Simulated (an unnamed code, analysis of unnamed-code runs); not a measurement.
**K2Se(111): segregation of V_Se**

Question: does neutral V_Se prefer the (111) surface of K2Se or the inside, and by how much? The same defect is put at one site in each of several layers from the top towards the middle of one slab. Model: a cell of 36 host atoms with 1 Se taken out.

Calculated with the unnamed code; plane-wave PAW DFT, PBE; a slab with vacuum, neutral defects.

### 1. The starting structure

The cell holds 35 atoms: 24 K and 11 Se. Cell: a = 10.850 Å, b = 10.850 Å, c = 24.000 Å, α = 90.0°, β = 90.0°, γ = 120.0°. It derives from K2Se (space group Fm-3m), repeated 2×2×1. Vacuum lies along c. Nearest the centre at fractional (0.501, 0.501, 0.688): K33 at 3.31 Å, K6 at 3.31 Å, K24 at 3.31 Å, K29 at 3.34 Å, K2 at 3.34 Å, K11 at 3.34 Å, K32 at 3.39 Å, Se25 at 5.42 Å.

Structure file:

```xyz
35
Lattice="10.8497 0.0000 0.0000 -5.4249 9.3961 0.0000 0.0000 0.0000 24.0000" Properties=species:S:1:pos:R:3
K     0.0040    3.1418   10.8524
K     2.7186    1.5774   15.3576
K     0.0055    0.0081    6.3839
K     2.7180    1.5798    8.6339
K     0.0045    0.0110   13.1411
K     0.0063    3.1476   17.6048
Se    0.0050    0.0129   16.5268
Se    0.0049    3.1421    7.4651
Se    2.7177    1.5769   11.9954
K    -2.7078    7.8410   10.8503
K     0.0042    6.2795   15.3542
K    -2.7045    4.7099    6.3817
K     0.0056    6.2729    8.6349
K    -2.7071    4.7106   13.1391
K    -2.7090    7.8433   17.6111
Se   -2.7075    4.7130   16.5233
Se   -2.7077    7.8401    7.4673
Se    0.0043    6.2769   11.9951
K     5.4319    3.1446   10.8513
K     8.1438    1.5788   15.3607
K     5.4281    0.0089    6.3852
K     8.1407    1.5762    8.6321
K     5.4323    0.0129   13.1413
K     5.4290    3.1474   17.6048
Se    5.4308    0.0134   16.5263
Se    5.4310    3.1435    7.4670
Se    8.1423    1.5787   11.9966
K     2.7161    7.8438   10.8507
K     5.4292    6.2768   15.3536
K     2.7195    4.7086    6.3829
K     5.4302    6.2747    8.6348
K     2.7174    4.7085   13.1361
K     2.7172    7.8399   17.6085
Se    2.7165    7.8399    7.4674
Se    5.4282    6.2771   11.9950
```

The cell's shortest repeat is 10.8 Å.

### 2. The clean slab

The slab is cut stoichiometric, symmetric and without a dipole, at the in-plane lattice of the database's bulk structure, and all its atoms relax. Miller indices refer to pymatgen's conventional standard cell, whose axes can be ordered otherwise than in the space-group symbol.

The input, slab/input.yaml:

```yaml
crystal:
  lattice:
    - [5.424861, 0.0, 0.0]
    - [-2.71243, 4.698067, 0.0]
    - [0.0, 0.0, 24.0]
  atoms:
    - { symbol: K, position: [0.3333333, 0.6666667, 0.4538606] }
    - { symbol: K, position: [0.6666667, 0.3333333, 0.6384181] }
    - { symbol: K, position: [0.0, 0.0, 0.2693031] }
    - { symbol: K, position: [0.6666667, 0.3333333, 0.3615819] }
    - { symbol: K, position: [0.0, 0.0, 0.5461394] }
    - { symbol: K, position: [0.3333333, 0.6666667, 0.7306969] }
    - { symbol: Se, position: [0.0, 0.0, 0.6845575] }
    - { symbol: Se, position: [0.3333333, 0.6666667, 0.3154425] }
    - { symbol: Se, position: [0.6666667, 0.3333333, 0.5] }
basis:
  ecutwfc: 420
  xc_grid: 2
hamiltonian:
  xc: pbe
kpoints:
  mp_grid: { grid: [4, 4, 1] }
scf:
  occupations: { method: fermi_dirac, width: 0.01 }
  max_iter: 100
relax:
  f_tol: 0.01
  max_steps: 100
  random_displacement: { amplitude: 0.03, seed: 3437 }
output:
  forces: true
  eigenvalues: true
```

On the command line:

```
dft run input.yaml --threads 4 --pin off --max-ram 18841MiB --backend cpu --events-out ev --progress --plain --runs-dir out
```

Numbers of over 12 decimals in the logs are rounded to 6 here.

The program printed:

```text
[... repeated set-up lines and file paths are left out, and long positions are rounded to six places ...]
The last accepted step is kept in <dir> (removed where the run ends without a failure and the disk answers)
Engine: dft, aarch64-unknown-linux-gnu
Pseudopotentials: kind: paw
Pseudopotential: K, paw, valence charge 9, recommended cutoff 420 eV (normal), K.paw
Pseudopotential: Se, paw, valence charge 16, recommended cutoff 420 eV (normal), Se.paw
Functional definition: PBE
  parameter kappa = 0.804
  parameter beta = 0.066725
  exchange = pbe_x(kappa = kappa, mu = beta*pi^2/3)
  correlation = pbe_c(beta = beta)
Crystal: 9 atoms, lattice volume = 611.673 Å³
Basis set: ecut = 420 eV, 11907 PW (Γ), exchange–correlation on 80×80×324 points (8 copies of the dense FFT grid, shifted against one another)
Bands: 62, of which v1, the nominal top of the filled ones, is band 51 counted from 1 (50 counted from 0)
Symmetry: 1 space group operations
k-points: 10 of 16 (time reversal used)
Non-local potential: K, projectors of the file, l = 0: 3, l = 1: 2, l = 2: 2
Non-local potential: Se, projectors of the file, l = 0: 2, l = 1: 2, l = 2: 3, l = 3: 1
PAW form: soft (Blöchl's): semilocal exchange-correlation on the pseudo side does not see the compensation charge
PAW one-centre angular grid: K, 110 points (default); XC on 64 Gauss nodes
PAW one-centre angular grid: Se, 590 points (default); XC on 64 Gauss nodes
Initial density: superposition of atomic densities (neutral atoms: chi_scale 0, normalization atom), corrected by the library's trained network
Initial wavefunctions: pseudopotential atomic-orbital guess
Functional: x = pbe(κ = 0.804, μ = 0.219515), c = pbe(β = 0.066725)
SCF iter   1: F=—  HF=-25643.406054 eV  |F-HF|=—  |Δ(HF+E_count)|=         —  Δρ=4.63e-4  dr2=1.11e-2  ethr=1.77e-3  ⟨swp⟩=10.2  Hψ=3050  notcnv=0  defer=2
preconditioner: auto → Resta (q_TF=auto, 2.024 Å⁻¹)  ε∞=1.8  [insulator: Δε(μ)=1.996 eV  Ē_g=13.255 eV  σ=0.010 eV  W_gap=1.00  n_scr=80 (ndim 8)  ℏωp=11.6 eV  f_vac=0.493  D(μ)=0.00/eV (n_scr^D=0)  ε∞_Penn≈1.8  vacuum switching on, ρ_ref=1.3e-2 e/Å³]
SCF iter   2: F=—  HF=-25643.407058 eV  |F-HF|=—  |Δ(HF+E_count)|=   1.00e-3  Δρ=2.35e-4  dr2=1.28e-3  ethr=1.09e-5  ⟨swp⟩=3.5  Hψ=1137  notcnv=0  defer=60
SCF iter   3: F=—  HF=-25643.408583 eV  |F-HF|=—  |Δ(HF+E_count)|=   1.53e-3  Δρ=9.97e-5  dr2=2.29e-4  ethr=1.25e-6  ⟨swp⟩=2.8  Hψ=720  notcnv=0  defer=60
SCF iter   4: F=—  HF=-25643.409268 eV  |F-HF|=—  |Δ(HF+E_count)|=   6.84e-4  Δρ=4.85e-5  dr2=5.60e-5  ethr=2.24e-7  ⟨swp⟩=2.8  Hψ=777  notcnv=0  defer=60
SCF iter   5: F=—  HF=-25643.409366 eV  |F-HF|=—  |Δ(HF+E_count)|=   9.85e-5  Δρ=1.39e-5  dr2=3.17e-6  ethr=5.49e-8  ⟨swp⟩=2.4  Hψ=914  notcnv=0  defer=60
[...]
SCF 1 converged in 8 iterations: F = -25643.409371 eV  dr2 = 1.08e-9
[...]
relax step   1: F+E_penalty+E_count = -25643.40937084 eV  Δ(F+E_penalty+E_count) = +0.000e0 eV  max|allowed force component| = 1.789e-1 eV/Å  Δτ_max = 0.0000 Å  (8 SCF iters, dr2 threshold 2.50e-6 eV, accepted)
[...]
relax step   2: F+E_penalty+E_count = -25643.42165041 eV  Δ(F+E_penalty+E_count) = -1.228e-2 eV  max|allowed force component| = 3.550e-2 eV/Å  Δτ_max = 0.0779 Å  (7 SCF iters, dr2 threshold 2.00e-6 eV, accepted)
[...]
relax step   4: F+E_penalty+E_count = -25643.42386042 eV  Δ(F+E_penalty+E_count) = -2.117e-4 eV  max|allowed force component| = 1.221e-3 eV/Å  Δτ_max = 0.0111 Å  (5 SCF iters, accepted)
SCF converged after 5 iterations
Free energy (F): -25643.423860 eV
Harris-Foulkes:  -25643.423860 eV  (|F-HF|=2.55e-9)
Internal energy: -25643.423860 eV  (E = F + TS)
E sigma→0 (E₀):  -25643.423860 eV
Fermi energy:    1.124514 eV
--- Per-component energies (eV) ---
  E_band       = -2222.823194
  E_kinetic    = 1881.132264
  E_local      = -43167.997406  (includes V_loc(G=0)·N_el)
  E_nonlocal   = -1711.649649
  E_hartree    = 20789.211662
  E_xc         = -1125.518190
  E_vxc        = -1286.314892  (∫ρ·V_xc dr)
  E_paw        = -10425.032752  (= ΣΔE_a)
  E_vpaw       = 483.584932  (= ΣTr[D̂ρ^β])
  E_aug_tail   = -0.001783  (compensation charges beyond the density's cutoff)
  E_ewald      = 8116.431992
  E_smearing   = -0.000000  (= −TS)
  E_closure    = -0.000000  (closes the sum)
  Σ components = -25643.423860   (vs F -25643.423860, Δ=0.00e0)
--- Forces (eV/Å), atoms counted from 1 ---
  atom   1  K     -0.00002378    -0.00000703    -0.00020119
  atom   2  K     -0.00007643     0.00000575    -0.00060128
  atom   3  K      0.00017689    -0.00002360     0.00122208
  atom   4  K      0.00012975     0.00001777     0.00051788
  atom   5  K     -0.00004932    -0.00001468     0.00010203
  atom   6  K     -0.00014207    -0.00001224    -0.00108834
  atom   7  Se    -0.00012209     0.00002812    -0.00019199
  atom   8  Se     0.00011182     0.00000634     0.00011287
  atom   9  Se    -0.00000523    -0.00000217     0.00013649
  max |Σ_I F_I| component: 8.53e-6 eV/Å
--- Band table (eV; the first three rows and the last of 10) ---
  k-point 0: bands = ["-44.7684", "-44.7672", "-44.7672", "-44.7651", [... 54 left out ...] "5.4286", "5.4291", "5.5063", "5.5064"]
  k-point 1: bands = ["-44.7684", "-44.7672", "-44.7672", "-44.7651", [... 54 left out ...] "5.1612", "5.2371", "5.5417", "5.7839"]
  [... further k-points left out ...]
--- Relaxed structure (4 steps of the walk, 4 accepted, 0 SCFs on fresh bases) ---
  F+E_penalty+E_count = -25643.42386042 eV   max|allowed force component| = 1.221e-3 eV/Å
  atoms:
    - { symbol: K, position: [0.335513, 0.669202, 0.452124] }
    - { symbol: K, position: [0.669050, 0.335857, 0.639913] }
    - { symbol: K, position: [0.001969, 0.002540, 0.265880] }
    - { symbol: K, position: [0.668679, 0.335867, 0.359704] }
    - { symbol: K, position: [0.002257, 0.002534, 0.547493] }
    - { symbol: K, position: [0.335757, 0.669190, 0.733732] }
    - { symbol: Se, position: [0.002408, 0.002521, 0.688578] }
    - { symbol: Se, position: [0.335319, 0.669203, 0.311039] }
    - { symbol: Se, position: [0.668885, 0.335868, 0.499807] }
```

Run time: 38 s. Hardware: 4 threads of Arm Neoverse V1, shared host; peak memory 1.2 GiB.

The steps of the relaxation:

```
step  energy less that of the first step (eV)  largest force component (eV/Å)
   1                                   0.0000                          0.1789
   2                                  -0.0123                          0.0355
   3                                  -0.0143                          0.0147
   4                                  -0.0145                          0.0012
```

The atoms that moved most (Å, from the sites as typed, ahead of the random displacement, the mean shift of all atoms taken out):

```
atom      dx     dy      dz  length
 Se7   0.001  0.000   0.101   0.101
 Se8  -0.001  0.000  -0.101   0.101
  K3  -0.001  0.000  -0.078   0.078
  K6   0.001  0.000   0.077   0.077
  K2   0.001  0.000   0.040   0.041
  K4  -0.001  0.000  -0.040   0.040
  K5   0.000  0.000   0.037   0.037
  K1   0.000  0.000  -0.037   0.037
```

With the common shift taken out, atoms move by up to 0.10 Å from the bulk-cut sites, and by up to 0.10 Å along the normal.

On a dense mesh the slab's energy differs by under 1 meV an atom, so the sampling is kept; the layers are compared at one sampling, where most of this error should cancel, which was not tested.

### 3. Does the supercell reconstruct?

The clean supercell is relaxed from displaced atoms, since a reconstruction that only the larger cell allows would otherwise be counted to the defect.

The input, pristine.relax/input.yaml:

```yaml
crystal:
  lattice:
    - [10.849722, 0.0, 0.0]
    - [-5.42486, 9.396134, 0.0]
    - [0.0, 0.0, 24.0]
  atoms:
    - { symbol: K, position: [0.16775663, 0.33460114, 0.45212406] }
    - { symbol: K, position: [0.33452481, 0.16792848, 0.63991285] }
    - { symbol: K, position: [0.00098445, 0.00126981, 0.26587969] }
    - { symbol: K, position: [0.33433949, 0.16793364, 0.35970357] }
[... 26 atom lines left out ...]
    - { symbol: K, position: [0.83433949, 0.66793364, 0.35970357] }
    - { symbol: K, position: [0.5011287, 0.50126709, 0.54749287] }
    - { symbol: K, position: [0.66787856, 0.83459516, 0.73373159] }
    - { symbol: Se, position: [0.50120424, 0.50126047, 0.68857777] }
    - { symbol: Se, position: [0.66765956, 0.8346014, 0.31103853] }
    - { symbol: Se, position: [0.83444239, 0.66793399, 0.49980674] }
basis:
  ecutwfc: 420
  xc_grid: 2
hamiltonian:
  xc: pbe
kpoints:
  mp_grid: { grid: [2, 2, 1] }
scf:
  occupations: { method: fermi_dirac, width: 0.01 }
  max_iter: 100
output:
  forces: true
relax:
  f_tol: 0.015
  max_steps: 80
  random_displacement: { amplitude: 0.05, seed: 3446 }
```

The program printed:

```text
[...]
Crystal: 36 atoms, lattice volume = 2446.691 Å³
Basis set: ecut = 420 eV, 47721 PW (Γ), exchange–correlation on 150×150×324 points (8 copies of the dense FFT grid, shifted against one another)
Bands: 245, of which v1, the nominal top of the filled ones, is band 204 counted from 1 (203 counted from 0)
Symmetry: 1 space group operations
k-points: 4
[...]
SCF iter   1: F=—  HF=-102573.602052 eV  |F-HF|=—  |Δ(HF+E_count)|=         —  Δρ=4.80e-4  dr2=4.75e-2  ethr=1.77e-3  ⟨swp⟩=6.8  Hψ=4104  notcnv=0  defer=56
[...]
SCF iter   6: F=-102573.614641 eV  HF=-102573.614641 eV  |F-HF|=2.03e-8  |Δ(HF+E_count)|=   2.43e-6  Δρ=3.20e-6  dr2=4.45e-7  ethr=1.02e-9  ⟨swp⟩=2.0  Hψ=3191  notcnv=0
SCF 1 converged in 6 iterations: F = -102573.614641 eV  dr2 = 4.45e-7
[...]
- { symbol: Se, position: [0.001774, 0.002183, 0.688821] }
    - { symbol: Se, position: [0.168283, 0.335211, 0.311250] }
    - { symbol: Se, position: [0.335023, 0.168633, 0.500011] }
    - { symbol: K, position: [0.168300, 0.835297, 0.452298] }
    - { symbol: K, position: [0.335172, 0.669114, 0.639962] }
[...]
- { symbol: Se, position: [0.001873, 0.502398, 0.688675] }
    - { symbol: Se, position: [0.168268, 0.835208, 0.311342] }
    - { symbol: Se, position: [0.335040, 0.668839, 0.499999] }
[...]
- { symbol: Se, position: [0.501884, 0.002232, 0.688800] }
    - { symbol: Se, position: [0.668472, 0.335359, 0.311328] }
    - { symbol: Se, position: [0.835098, 0.168821, 0.500064] }
[...]
- { symbol: K, position: [0.501839, 0.501933, 0.266156] }
    - { symbol: K, position: [0.835016, 0.668608, 0.359986] }
    - { symbol: K, position: [0.501640, 0.501913, 0.547543] }
    - { symbol: K, position: [0.668260, 0.835186, 0.733890] }
    - { symbol: Se, position: [0.501780, 0.502260, 0.688607] }
    - { symbol: Se, position: [0.668188, 0.835185, 0.311348] }
    - { symbol: Se, position: [0.834962, 0.668863, 0.499995] }
[key lines of the parts left out:]
SCF converged after 7 iterations
Free energy (F): -102573.695357 eV
Fermi energy:    1.124507 eV
```

Elapsed: 2.1 min, on 4 threads; peak memory 9.2 GiB.

Atoms end at most 0.01 Å from the small cell's positions, so the small cell's structure is at least a local minimum.

(Part 1 of 3 ends here.)

[Logs are printed without paths, hosts, clocks, repeated set-up lines and the standing remarks that a program may print on its own settings, such as how far it seeks lower states.]

[Hosts, paths, dates, database ids (printed as entryN), source tags and the programs' standing remarks are cut or masked in the printed files.]

[Maps of the electrostatic potential energy from the unnamed code leave out the sawtooth potential of an applied field or a dipole correction, so their vacuum need not be flat.]
